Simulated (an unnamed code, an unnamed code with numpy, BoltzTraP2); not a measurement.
# BaTe: band edges, effective masses and transport, part 2 of 2

Wanted: the gap, valleys, effective masses and constant-relaxation-time transport of BaTe.

unnamed code; DFT PBE, scalar-relativistic, plane waves, PAW.

So far, gap on the ground-state mesh (eV): step 2 (a first look on a coarse mesh) 1.42; step 3 (relaxing cell and atoms, k-mesh 8×8×8, smearing width 0.02 eV) 1.66; step 7 (k-mesh 8×8×8, smearing width 0.01 eV, other band count) 1.66. Also hole density-of-states mass at 300 K (m_e): step 8 (transport from the interpolated bands) 1.48.

The database entry behind the starting cell differs from later determinations by our own check (about 2.5 % short), so it need not match the best structure at ambient conditions.

## Step 9: BoltzTraP2

BoltzTraP2 reads the same dense bands, as an independent check.

This step: DFT PBE, scalar-relativistic, plane waves, PAW; rigid bands, constant relaxation time (BoltzTraP2 26.3.1).

Command:

```sh
$ btp2 -vv -n 2 interpolate -m 8 -e -0.1 -E 0.1 boltztrap.boltztrap
$ btp2 -vv -n 2 integrate interpolation.bt2 300:1000:300
```

Elapsed: 4.8 s, on 2 threads of Arm Neoverse V2, shared host; peak memory 0.49 GiB; 5.7 s of CPU time.

Resolved: 1.6 or more steps of the interpolation mesh to the thermal or Fermi wavevector, and some 400 points in the thermal shell; interpolated between the rows of .condtens and .halltens to the stated doping; x, y and z agree. Transport, by row:

```
T (K)  doping (cm^-3, + holes)  mu - E_VBM (eV)  S x (uV/K)  sigma/tau x (1/(Ω m s))  kappa_e/tau x (W/(m K s))  R_H xyz, B along z (cm³/C)  resolved by the mesh
  300                 -1.00e21            1.996       -28.7                  6.20e19                    4.45e14                    -0.00549                   yes
  300                 -3.00e20            1.811       -67.4                  2.01e19                    1.36e14                     -0.0182                   yes
  300                 -1.00e20            1.725      -124.1                  6.80e18                    4.32e13                     -0.0553                    no
  300                 -3.00e19            1.671        -208                  2.08e18                    1.22e13                      -0.183                   yes
  300                 -1.00e19            1.635      -296.9                  6.99e17                    3.93e12                      -0.546                   yes
  300                 -1.00e18            1.573      -492.9                  7.01e16                    3.85e11                       -5.47                   yes
  300                  1.00e18           0.0989       562.4                  4.06e16                    2.42e11                         6.9                   yes
  300                  1.00e19           0.0378       366.2                  4.06e17                    2.42e12                       0.683                   yes
  300                  3.00e19           0.0059       275.9                  1.22e18                    7.23e12                       0.223                   yes
  300                  1.00e20          -0.0361         183                  4.08e18                    2.42e13                      0.0636                   yes
  300                  3.00e20          -0.0915       108.6                  1.20e19                    7.55e13                      0.0195                   yes
  300                  1.00e21          -0.1939        56.5                  3.52e19                    2.54e14                     0.00567                   yes
  600                 -1.00e21            1.989       -60.1                  6.13e19                    8.41e14                    -0.00551                   yes
  600                 -3.00e20            1.797      -121.7                  1.98e19                    2.43e14                     -0.0183                   yes
  600                 -1.00e20            1.696      -198.7                  6.70e18                    7.79e13                      -0.055                   yes
  600                 -3.00e19            1.617      -294.9                  2.03e18                    2.29e13                      -0.183                   yes
  600                 -1.00e19            1.556      -387.3                  6.78e17                    7.55e12                      -0.549                   yes
  600                 -1.00e18            1.434      -584.6                  6.79e16                    7.51e11                       -5.49                   yes
  600                  1.00e18           0.2607       662.5                  3.84e16                    4.50e11                        6.18                   yes
  600                  1.00e19           0.1407       464.7                  3.84e17                    4.52e12                       0.617                   yes
  600                  3.00e19           0.0819       371.3                  1.15e18                    1.36e13                       0.205                   yes
  600                  1.00e20            0.013       271.5                  3.80e18                    4.57e13                      0.0605                   yes
  600                  3.00e20          -0.0613       187.5                  1.11e19                    1.40e14                      0.0197                   yes
  600                  1.00e21          -0.1726       117.2                  3.34e19                    4.67e14                     0.00577                   yes
  900                 -1.00e21            1.977         -89                  6.04e19                    1.19e15                    -0.00551                   yes
  900                 -3.00e20            1.772        -163                  1.93e19                    3.41e14                     -0.0183                   yes
  900                 -1.00e20             1.65      -247.2                  6.55e18                    1.10e14                      -0.055                   yes
  900                 -3.00e19            1.544      -346.8                  1.98e18                    3.27e13                      -0.183                   yes
  900                 -1.00e19            1.455      -440.3                  6.61e17                    1.09e13                       -0.55                   yes
  900                 -1.00e18            1.274      -638.1                  6.61e16                    1.08e12                        -5.5                   yes
  900                  1.00e18           0.4512       730.7                  3.46e16                    6.25e11                         6.1                   yes
  900                  1.00e19           0.2721       532.7                  3.45e17                    6.21e12                        0.61                   yes
  900                  3.00e19           0.1856       438.8                  1.03e18                    1.86e13                       0.203                   yes
  900                  1.00e20           0.0879       337.7                  3.41e18                    6.19e13                      0.0606                   yes
  900                  3.00e20          -0.0088       250.1                  9.98e18                    1.84e14                        0.02                   yes
  900                  1.00e21           -0.136       167.9                  3.07e19                    5.78e14                     0.00595                   yes
```

Where its mesh resolves the carriers it lies within 3 µV/K of the own sums, in the mean over directions.

## Step 10: Transport again, with the gap or the interpolation changed

Another number of star functions tests whether the interpolation has settled.

This step: DFT PBE, scalar-relativistic, plane waves, PAW (unnamed code with numpy post-processing).

Numbers from this step:

* hole density-of-states mass at 300 K: 1.49 m_e, all valleys
* electron density-of-states mass at 300 K: 0.978 m_e, all valleys; rough where light

Mean of the diagonal. The Seebeck coefficient by n-type doping:

| n-type doping (cm^-3) | 300 K (μV/K) | 600 K (μV/K) | 900 K (μV/K) |
| --- | --- | --- | --- |
| 1.0e17 | -691 | -784 | -834 |
| 1.0e18 | -493 | -586 | -638 |
| 3.0e18 | -399 | -491 | -544 |
| 1.0e19 | -298 | -388 | -441 |
| 3.0e19 | -210 | -296 | -347 |
| 1.0e20 | -126 | -199 | -247 |
| 3.0e20 | -67.8 | -122 | -163 |
| 1.0e21 | -30 | -60.2 | -88.9 |

Mean of the diagonal. Seebeck coefficient against p-type doping:

```csv
p-type doping (cm^-3),300 K (μV/K),600 K (μV/K),900 K (μV/K)
1.0e17,759,860,918
1.0e18,560,662,730
3.0e18,466,567,636
1.0e19,364,464,532
3.0e19,273,370,438
1.0e20,181,271,337
3.0e20,108,187,250
1.0e21,56.9,117,168
```

Settings: bands on 16×16×16 points, 404 star functions (2 a point), sums on 72×72×72; no shift of the gap.

For p-type 1e18 cm⁻³ at 900 K the Seebeck coefficient goes from 730 to 730 µV/K.

## Step 11: Outcome

```
gap                                                      : 1.655 eV, indirect
valence-band maximum                                     : Γ
conduction-band minimum                                  : X
electron masses (mₑ)                                     : 0.282, 0.282, 1.33
electron valleys                                         : 3
hole masses along [100], from the top branch down (mₑ)   : 1.34, 1.34, 0.163
hole masses along [111], from the top branch down (mₑ)   : 0.597, 0.597, 0.235
Seebeck coefficient at 300 K, n-type 1e19 cm⁻³ (x, y, z) : -298, -298, -298 µV/K
Seebeck coefficient at 300 K, p-type 1e19 cm⁻³ (x, y, z) : 364, 364, 364 µV/K
```

In words: BaTe has an indirect gap of 1.66 eV at this level, from Γ to X, with conductivity masses of 0.38 mₑ (from the curvature) for electrons and 0.68 mₑ (thermal average) for holes. The conduction valley is strongly anisotropic: its heaviest mass is 4.7 times its lightest. The valence top is 3-fold degenerate, so holes have several branches whose masses depend on direction. Spin–orbit coupling, left out here, would split a branch off, which lowers the hole density of states and the p-type Seebeck coefficient. At 1e20 cm⁻³ and 300 K the power factor over τ is larger for holes, by a factor of 1.3; equal relaxation times are assumed, which favours heavy bands. BoltzTraP2 and the finer own interpolation differ by 0 µV/K in the median over 35 shared points, 2 at most. Between 1e17 and 1e18 cm⁻³ the Seebeck coefficient of holes falls by 198 µV/K, the (k/e) ln 10 = 198 µV/K a decade of a non-degenerate gas. The Lorenz number goes from 1.94 there (1.86 for one parabolic band at constant τ) to 2.37 at 1e21 cm⁻³, near the degenerate limit of 2.44, in 1e-8 V²/K². Semilocal functionals usually give gaps that are too small, and light masses that are too light along with them. Spin–orbit coupling is left out, which can shift and split bands of the heavier elements.

[Launcher and loader lines and one remark on files are left out of these logs.]

[Logs are printed without paths, hosts, clocks, repeated set-up lines and the standing remarks that a program may print on its own settings, such as how far it seeks lower states.]

[Hosts, paths, dates, database ids (printed as entryN), source tags and the programs' standing remarks are cut or masked in the printed files.]
